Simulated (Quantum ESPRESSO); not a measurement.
# CaTiO3 (perovskite at 1598 K, I4/mcm): the O K absorption edge, part 3 of 4

What does one-electron theory with a core hole give for the O K edge of CaTiO3 (perovskite at 1598 K, I4/mcm)?

Quantum ESPRESSO 7.5; X-ray absorption near-edge structure, plane-wave PAW PBEsol, one-electron final states by a Lanczos continued fraction.

So far. Step 5 (Spectrum without a core hole, O atom 9): Main maxima below 24 eV (height): 1.9 eV (1.47), 5.1 eV (2.15), 11.7 eV (0.92), 14.8 eV (2.15), 21.2 eV (1.01) and 22.7 eV (0.95). 

## Step 10: Spectrum with FCH, O atom 5

The Lanczos recursion gives the spectrum without computing empty bands; each polarisation needs a run of its own on the full k mesh. xe0 is set between filled and empty states, and states below it are cut. The file of filecore holds the core orbital, taken from the hole-free data set.

Contents of xspectra.in:

```
&input_xspectra
   calculation='xanes_dipole', edge='K'
   prefix='x', outdir='tmp', xiabs=3, xe0=9.8609
   xonly_plot=.false., x_save_file='xanes.sav'
   xniter=3000, xcheck_conv=20, xerror=0.005
   xcoordcrys=.false., xepsilon(1)=1, xepsilon(2)=0, xepsilon(3)=0
/
&plot
   xnepoint=413, xemin=-10, xemax=45, terminator=.true., cut_occ_states=.true.
   xgamma=0.4
/
&pseudos
   filecore='../O.wfc'
/
&cut_occ
   cut_desmooth=0.1, cut_stepl=0.05, cut_stepu=0.05, cut_ierror=1e-5
/
6 6 6 0 0 0
```

xspectra_1.in, as its differences from xspectra.in of step 10:

```diff
@@ -5,3 +5,3 @@
    xniter=3000, xcheck_conv=20, xerror=0.005
-   xcoordcrys=.false., xepsilon(1)=1, xepsilon(2)=0, xepsilon(3)=0
+   xcoordcrys=.false., xepsilon(1)=0, xepsilon(2)=0, xepsilon(3)=1
 /
```

The run is started by

```
OMP_NUM_THREADS=1 mpirun --oversubscribe --bind-to none -np 4 xspectra.x -nk 4 -in xspectra.in > xspectra.out
```

Output:

```text
     [... banner and references ...]
Reading input_file

     calculation: xanes_dipole

     xepsilon  [cartesian coordinates]:   1.000000   0.000000   0.000000

     xonly_plot: FALSE
        => complete calculation: Lanczos + spectrum plot

     filecore (core-wavefunction file): ../O.wfc

     main plot parameters:
        cut_occ_states: TRUE
        gamma_mode:  constant
        -> using xgamma [eV]:  0.40
        xemin [eV]: -10.00
        xemax [eV]:  45.00
        xnepoint:  413
        xe0 [eV]:   9.860900 (energy zero read in input file)

     WARNING: variable ef_r is obsolete

                      Reading SCF save directory: x.save

     tmp/x.save/

     Exchange-correlation= PBESOL
                           (   1   4  10   8   0   0   0)

     G-vector sticks info

                           Getting the Fermi energy

     From SCF save directory:
        ehomo [eV]:    9.0597 (highest occupied level)
        elumo [eV]:   10.6622 (lowest occupied level)
        ef    [eV]:    9.0597

     -> ef (in eV) will be written in x_save_file

                           Energy zero of the spectrum

     -> ef will NOT be used as energy zero of the spectrum
       (because xe0 read in input file)

     G-vector sticks info

     bravais-lattice index     =            0
     lattice parameter (alat)  =      10.3905  a.u.
     unit-cell volume          =     793.9171 (a.u.)^3
     number of atoms/cell      =           10
     number of atomic types    =            4
     number of electrons       =        80.00
     number of Kohn-Sham states=           44
     kinetic-energy cutoff     =      52.0000  Ry
     charge density cutoff     =     560.0000  Ry
     Exchange-correlation= PBESOL
                           (   1   4  10   8   0   0   0)

     celldm(1)=  10.390470  celldm(2)=   0.000000  celldm(3)=   0.000000
     celldm(4)=   0.000000  celldm(5)=   0.000000  celldm(6)=   0.000000

     crystal axes: (cart. coord. in units of alat)
               a(1) = (  -1.000000   0.000000   0.000000 )
               a(2) = (   0.000000   1.000000   0.000000 )
               a(3) = (   0.500000  -0.500000  -0.707733 )

     reciprocal axes: (cart. coord. in units 2 pi/alat)
               b(1) = ( -1.000000  0.000000 -0.706481 )
               b(2) = (  0.000000  1.000000 -0.706481 )
               b(3) = (  0.000000  0.000000 -1.412962 )

     PseudoPot. #1 for Ti:     Pseudo is Projector augmented-wave + core cor, Zval = 12.0

     PseudoPot. #2 for Ca:     Pseudo is Projector augmented-wave + core cor, Zval = 10.0

     ../pp/O.pbesol-n-kjpaw-1sch.UPF
     Pseudo is Projector augmented-wave + core cor, Zval =  7.0
     Shape of augmentation charge: PSQ
     Using radial grid of 1095 points,  4 beta functions with:
                l(1) =   0
                l(2) =   0
                l(3) =   1
                l(4) =   1
     Q(r) pseudized with 0 coefficients

     ../pp/O.pbesol-n-kjpaw.UPF
     Pseudo is Projector augmented-wave + core cor, Zval =  6.0
     Shape of augmentation charge: PSQ
     Using radial grid of 1095 points,  4 beta functions with:
                l(1) =   0
                l(2) =   0
                l(3) =   1
                l(4) =   1
     Q(r) pseudized with 0 coefficients

     atomic species   valence    mass     pseudopotential
     Ti               12.00     1.00000     Ti( 1.00)
     Ca               10.00     1.00000     Ca( 1.00)
     O0                7.00     1.00000     O ( 1.00)
     O                 6.00     1.00000     O ( 1.00)

      4 Sym. Ops. (no inversion) found

   Cartesian axes

     site n.     atom                  positions (alat units)
         1        Ti     tau(   1) = (  -0.5000000   0.5000000   0.0000000  )
         2        Ti     tau(   2) = (   0.0000000   0.0000000   0.0000000  )
         3        Ca     tau(   3) = (   0.0000000   0.5000000  -0.3538666  )
         4        Ca     tau(   4) = (  -0.5000000   0.0000000  -0.3538666  )
         5        O0     tau(   5) = (  -0.2716000   0.7716000   0.0000000  )
[...]
7        O      tau(   7) = (  -0.7284000   0.2284000   0.0000000  )
         8        O      tau(   8) = (  -0.7716000   0.7284000   0.0000000  )
         9        O      tau(   9) = (   0.0000000   0.0000000  -0.3538666  )
        10        O      tau(  10) = (  -0.5000000   0.5000000  -0.3538666  )

     number of k points=   216

     Number of k-points >= 100: set verbosity='high' to print them.

     Dense  grid:   177855 G-vectors     FFT dimensions: (  80,  80,  80)

     Smooth grid:    40013 G-vectors     FFT dimensions: (  48,  48,  48)

     The potential is recalculated from file :
     tmp/x.save/charge-density

     Starting wfcs are   60 atomic wfcs
     Checking if some PAW data can be deallocated...

               Reading core wavefunction file for the absorbing atom

     ../O.wfc successfully read

                              Attributing the PAW radii
                     for the absorbing atom [units: Bohr radius]

        PAW proj 1: r_paw(l= 0)= 1.95  (1.5*r_cut)
        PAW proj 2: r_paw(l= 0)= 1.95  (1.5*r_cut)
        PAW proj 3: r_paw(l= 1)= 2.03  (1.5*r_cut)
        PAW proj 4: r_paw(l= 1)= 2.03  (1.5*r_cut)

        NB: The calculation will not necessary use all these r_paw values.
            - For a edge in the electric-dipole approximation,
              only the r_paw(l=1) values are used.
            - For a K edge in the electric-quadrupole approximation,
              only the r_paw(l=2) values are used.

            - For a L2 or L3 edge in the electric-quadrupole approximation,

              all projectors (s, p and d) are used.

     init_gipaw_1: projectors nearly linearly dependent:
     ntyp =  1, l/n1/n2 =  2 2 1  0.99150208

                          Starting XANES calculation
                     in the electric dipole approximation

     Method of calculation based on the Lanczos recursion algorithm
        - STEP 1: Construction of a kpoint-dependent Lanczos basis,
          in which the Hamiltonian is tridiagonal (each 'iter'
          corresponds to the calculation of one more Lanczos vector)
        - STEP 2: Calculation of the cross-section as a continued fraction
          averaged over the k-points.

     ... Begin STEP 1 ...

        Radial transition matrix element(s) used in the calculation of the
        initial vector of the Lanczos basis (|tilde{phi}_abs> normalized)
        | For PAW proj. (l=1) #1: radial matrix element =   0.159558625
        | For PAW proj. (l=1) #2: radial matrix element =   0.204266769

NB: the    54 k-point are not all listed below because npool=  4
        |-------------------------------------------------------------
        ! k-point #     1:  ( 0.0000,  0.0000, -0.0000),  0.0093,   1
        |-------------------------------------------------------------
 okvan= T
        |   Norm of the initial Lanczos vector: 0.11053311E+00
        |   Estimated error at iter     20:   1.00556887
        |   Estimated error at iter     40:   0.48581183
        |   Estimated error at iter     60:   0.24818316
        |   Estimated error at iter     80:   0.36994384
        |   Estimated error at iter    100:   0.16556346
[...]
!   => CONVERGED at iter    300 with error=  0.00229864
        |-------------------------------------------------------------
        ! k-point #     2:  ( 0.0000,  0.0000, -0.2355),  0.0093,   1
        |-------------------------------------------------------------
 okvan= T
        |   Norm of the initial Lanczos vector: 0.11052053E+00
[...]
!   => CONVERGED at iter    380 with error=  0.00384015
        |-------------------------------------------------------------
     [... 51 further k-points ...]
        ! k-point #    54:  (-0.1667,  0.3333, -1.5307),  0.0093,   1
        |-------------------------------------------------------------
 okvan= T
        |   Norm of the initial Lanczos vector: 0.11052366E+00
[...]
|   Estimated error at iter    360:   0.01225388
        |   Estimated error at iter    380:   0.01168047
        |   Estimated error at iter    400:   0.00967299
        !   => CONVERGED at iter    420 with error=  0.00403292

     Results of STEP 1 successfully written in x_save_file
     x_save_file name:
     ->  xanes.sav
     x_save_file version:  2

     ... End STEP 1 ...

     ... Begin STEP 2 ...

     The spectrum is calculated using the following parameters:
        xe0 [eV]:    9.8609
        the occupied states are elimintate from the spectrum
        xemin [eV]: -10.00
        xemax [eV]:  45.00
        xnepoint:  413
        constant broadening parameter [eV]:    0.400
        Core level energy [eV]:  -543.1
         (from electron binding energy of neutral atoms in X-ray data booklet)

     Cross-section successfully written in xanes.dat

     ... End STEP 2 ...

                                END JOB XSpectra
```

Wall time 94 s (4 MPI ranks of AMD EPYC 9R45, shared host); peak memory 0.27 GiB.

The O K spectrum, O atom 5, full core hole (charged cell) (energy from the lowest empty level; intensity scaled to a mean of 1 over the first 20 eV; the points at xe0, where the cut of filled states can leave a spike, are interpolated; polarised curves are means over the symmetry-equivalent atoms):

```csv
E (eV),isotropic,ε ⊥ c,ε ∥ c
-2.0,0.05,0.05,0.06
-1.5,0.07,0.06,0.07
-1.0,0.09,0.09,0.11
-0.5,0.13,0.12,0.16
0.0,0.23,0.20,0.29
0.5,0.48,0.41,0.63
1.0,0.96,0.78,1.30
1.5,1.23,1.00,1.68
2.0,0.86,0.75,1.09
2.5,0.67,0.71,0.58
3.0,0.86,1.08,0.42
3.5,1.08,1.35,0.55
4.0,1.37,1.54,1.03
4.5,1.98,2.13,1.69
5.0,2.20,2.41,1.80
5.5,1.54,1.73,1.16
6.0,0.95,1.10,0.66
6.5,0.64,0.65,0.61
7.0,0.62,0.55,0.75
7.5,0.74,0.60,1.01
8.0,0.77,0.62,1.09
8.5,0.79,0.64,1.08
9.0,0.88,0.73,1.19
9.5,1.06,0.87,1.45
10.0,1.04,0.87,1.38
10.5,1.05,0.91,1.33
11.0,0.95,0.87,1.12
11.5,0.95,0.91,1.04
12.0,1.05,1.11,0.93
12.5,1.25,1.48,0.78
13.0,1.55,1.93,0.80
13.5,1.64,2.13,0.66
14.0,1.90,2.55,0.60
14.5,1.55,1.99,0.66
15.0,1.09,1.22,0.83
15.5,0.82,0.84,0.78
16.0,0.57,0.57,0.57
16.5,0.52,0.50,0.56
17.0,0.57,0.52,0.68
17.5,0.68,0.57,0.89
18.0,0.64,0.47,0.98
18.5,0.56,0.39,0.91
19.0,0.59,0.44,0.91
19.5,0.82,0.62,1.23
20.0,0.99,0.78,1.42
20.5,1.10,0.86,1.57
21.0,1.13,0.89,1.60
21.5,0.96,0.82,1.24
22.0,0.81,0.71,1.03
22.5,0.79,0.77,0.81
23.0,0.85,0.96,0.64
23.5,0.79,0.91,0.55
24.0,0.58,0.64,0.47
24.5,0.46,0.47,0.45
25.0,0.42,0.42,0.43
25.5,0.43,0.43,0.43
26.0,0.46,0.45,0.47
26.5,0.47,0.46,0.48
27.0,0.48,0.47,0.51
27.5,0.50,0.50,0.51
28.0,0.58,0.55,0.63
28.5,0.62,0.57,0.73
29.0,0.69,0.65,0.76
29.5,0.68,0.68,0.69
30.0,0.65,0.67,0.62
30.5,0.66,0.67,0.63
31.0,0.69,0.70,0.68
31.5,0.69,0.68,0.72
32.0,0.67,0.66,0.69
```

Main maxima below 24 eV (height): 1.3 eV (1.26), 4.8 eV (2.28), 9.6 eV (1.08), 14.0 eV (1.91), 20.8 eV (1.14) and 23.1 eV (0.86). 

The hole costs E(hole) − E(ground) = 524.84 eV, and the lowest empty level of the hole cell lies at 10.66 eV, which puts the zero at 535.50 eV. One term is added: -8.91 eV, since the hole is spin-paired here and a spin-polarised one costs that much less in the free atom (computed apart). The photon energy is then 526.59 eV. The functional and the charged cell's background leave an error in such absolute values: in the free atom PBEsol prices this hole 2.1 eV below PBE (computed apart), and PBE is itself good to a few eV.

## Step 11: Another broadening

The final state's lifetime shortens with energy, so measured features broaden above the edge; the saved Lanczos coefficients are redrawn with a width that grows.

Contents of xspectra_plot.in:

```
&input_xspectra
   calculation='xanes_dipole', edge='K'
   prefix='x', outdir='tmp', xiabs=3, xe0=9.8609
   xonly_plot=.true., x_save_file='xanes.sav'
   xniter=3000, xcheck_conv=20, xerror=0.005
   xcoordcrys=.false., xepsilon(1)=1, xepsilon(2)=0, xepsilon(3)=0
/
&plot
   xnepoint=413, xemin=-10, xemax=45, terminator=.true., cut_occ_states=.true.
   gamma_mode='variable', gamma_energy(1)=4, gamma_energy(2)=25, gamma_value(1)=0.3, gamma_value(2)=2.5
/
&pseudos
   filecore='../O.wfc'
/
&cut_occ
   cut_desmooth=0.1, cut_stepl=0.05, cut_stepu=0.05, cut_ierror=1e-5
/
6 6 6 0 0 0
```

The run is started by

```
OMP_NUM_THREADS=1 xspectra.x -in xspectra_plot.in > xspectra_plot.out
```

Output:

```text
     [... banner and references ...]
Reading input_file
     -------------------------------------------------------------------------

     calculation: xanes_dipole

     xonly_plot: TRUE
        => only the spectrum plot

     main plot parameters:
        cut_occ_states: TRUE
        gamma_mode:  variable
        -> first, constant up to point ( 4.00, 0.30) [eV]
        -> then, linear up to point (25.00, 2.50) [eV]
        -> finally, constant up to xemax
        xemin [eV]: -10.00
        xemax [eV]:  45.00
        xnepoint:  413
[...]
xemin [eV]: -10.00
        xemax [eV]:  45.00
        xnepoint:  413
        energy-dependent broadening parameter:
         -> first, constant up to point ( 4.00, 0.30) [eV]
         -> then, linear up to point (25.00, 2.50) [eV]
         -> finally, constant up to xemax
        Core level energy [eV]:  -543.1
         (from electron binding energy of neutral atoms in X-ray data booklet)

     Cross-section successfully written in xanes.dat

     -------------------------------------------------------------------------
                                END JOB XSpectra
     -------------------------------------------------------------------------
[key lines of the parts left out:]
Fermi level [eV]:   9.0597
```

Elapsed: 4.4 s, on 1 MPI rank; peak memory 0.05 GiB.

With a Lorentzian half width 0.3 eV up to 4 eV, rising linearly to 2.5 eV at 25 eV (counted from xe0, 0.8 eV below the zero used here), the maxima are 1.3 eV (1.46), 4.8 eV (2.16), 13.5 eV (1.30) and 20.6 eV (0.83).

## Step 12: Spectrum with FCH, other settings, O atom 5

This attempt departs from the first core-hole run: k mesh from sound to 1×1×1.

Changes to xspectra.in since step 10:

```diff
@@ -17,2 +17,2 @@
 /
-6 6 6 0 0 0
+1 1 1 0 0 0
```

The run is started by

```
OMP_NUM_THREADS=1 mpirun --oversubscribe --bind-to none -np 4 xspectra.x -in xspectra.in > xspectra.out
```

Output:

```text
     [... banner and references ...]
Reading input_file

     calculation: xanes_dipole

     xepsilon  [cartesian coordinates]:   1.000000   0.000000   0.000000

     xonly_plot: FALSE
        => complete calculation: Lanczos + spectrum plot

     filecore (core-wavefunction file): ../O.wfc

     main plot parameters:
        cut_occ_states: TRUE
        gamma_mode:  constant
        -> using xgamma [eV]:  0.40
        xemin [eV]: -10.00
        xemax [eV]:  45.00
        xnepoint:  413
        xe0 [eV]:   9.860900 (energy zero read in input file)

[...]
Results of STEP 1 successfully written in x_save_file
     x_save_file name:
     ->  xanes.sav
     x_save_file version:  2

     ... End STEP 1 ...

     ... Begin STEP 2 ...

     The spectrum is calculated using the following parameters:
        xe0 [eV]:    9.8609
        the occupied states are elimintate from the spectrum
        xemin [eV]: -10.00
        xemax [eV]:  45.00
        xnepoint:  413
        constant broadening parameter [eV]:    0.400
        Core level energy [eV]:  -543.1
         (from electron binding energy of neutral atoms in X-ray data booklet)

     Cross-section successfully written in xanes.dat

     ... End STEP 2 ...

                                END JOB XSpectra
```

Run time: 6 s. Hardware: 4 MPI ranks; peak memory 0.22 GiB; 22 s of CPU time.

The run finished. A setting was moved off its sound value on purpose, so it serves as a test and not as the result.

The fault put into the input: the spectrum is summed over the zone centre alone.

Against the first run the r.m.s. difference is 101 %. Another feature, at 10.7 eV (5.68), becomes the highest below 16 eV; the one at 4.8 eV (2.28) is now at 5.9 eV (2.82).

```csv
E (eV),first run,this run
-2.0,0.05,0.03
-0.5,0.13,0.05
1.0,0.96,0.12
2.5,0.67,0.87
4.0,1.37,0.34
5.5,1.54,1.75
7.0,0.62,0.44
8.5,0.79,0.32
10.0,1.04,1.85
11.5,0.95,1.47
13.0,1.55,2.37
14.5,1.55,1.27
16.0,0.57,0.34
17.5,0.68,0.18
19.0,0.59,0.25
20.5,1.10,1.51
22.0,0.81,1.68
23.5,0.79,0.33
25.0,0.42,0.57
26.5,0.47,0.42
28.0,0.58,1.62
29.5,0.68,1.26
31.0,0.69,0.83
```

## Step 13: Spectrum with FCH, other settings, O atom 5

A test of how far the spectrum depends on this setting.

Changed against the first core-hole run: k mesh from sound to coarse.

Changes to xspectra.in since step 12:

```diff
@@ -17,2 +17,2 @@
 /
-1 1 1 0 0 0
+3 3 3 0 0 0
```

The run is started by

```
OMP_NUM_THREADS=1 mpirun --oversubscribe --bind-to none -np 4 xspectra.x -nk 4 -in xspectra.in > xspectra.out
```

Output:

```text
     [... banner and references ...]
Reading input_file

     calculation: xanes_dipole

     xepsilon  [cartesian coordinates]:   1.000000   0.000000   0.000000

     xonly_plot: FALSE
        => complete calculation: Lanczos + spectrum plot

     filecore (core-wavefunction file): ../O.wfc

     main plot parameters:
        cut_occ_states: TRUE
        gamma_mode:  constant
        -> using xgamma [eV]:  0.40
        xemin [eV]: -10.00
        xemax [eV]:  45.00
        xnepoint:  413
        xe0 [eV]:   9.860900 (energy zero read in input file)

[...]
Results of STEP 1 successfully written in x_save_file
     x_save_file name:
     ->  xanes.sav
     x_save_file version:  2

     ... End STEP 1 ...

     ... Begin STEP 2 ...

     The spectrum is calculated using the following parameters:
        xe0 [eV]:    9.8609
        the occupied states are elimintate from the spectrum
        xemin [eV]: -10.00
        xemax [eV]:  45.00
        xnepoint:  413
        constant broadening parameter [eV]:    0.400
        Core level energy [eV]:  -543.1
         (from electron binding energy of neutral atoms in X-ray data booklet)

     Cross-section successfully written in xanes.dat

     ... End STEP 2 ...

                                END JOB XSpectra
```

It took 19 s on 4 MPI ranks; peak memory 0.27 GiB; 75 s of CPU time.

These settings depart from the first run's and aren't meant as converged.

Against the first run the r.m.s. difference is 8 %. The highest intensity below 16 eV goes from 4.8 eV (2.28) to 4.8 eV (2.52).

```csv
E (eV),first run,this run
-2.0,0.05,0.05
-0.5,0.13,0.13
1.0,0.96,1.02
2.5,0.67,0.64
4.0,1.37,1.19
5.5,1.54,1.47
7.0,0.62,0.60
8.5,0.79,0.69
10.0,1.04,0.97
11.5,0.95,0.87
13.0,1.55,1.42
14.5,1.55,1.54
16.0,0.57,0.59
17.5,0.68,0.64
19.0,0.59,0.54
20.5,1.10,1.10
22.0,0.81,0.77
23.5,0.79,0.76
25.0,0.42,0.42
26.5,0.47,0.44
28.0,0.58,0.53
29.5,0.68,0.74
31.0,0.69,0.62
```

[end of part 3 of 4]

[Banner, clock and machine lines of the logs are left out without a mark of their own.]

[Logs are printed without paths, hosts, clocks, repeated set-up lines and the standing remarks that a program may print on its own settings, such as how far it seeks lower states.]

[Hosts, paths, dates, database ids (printed as entryN), source tags and the programs' standing remarks are cut or masked in the printed files.]

[Lists of maxima count a maximum above −3 eV only where it reaches 4 % of the highest in the window and stands out from its surroundings by 2 % of it (1.5 % where it reaches 55 %); shoulders and weaker maxima are passed over, and of the rest the first, up to two pre-edge ones and the few strongest are named.]
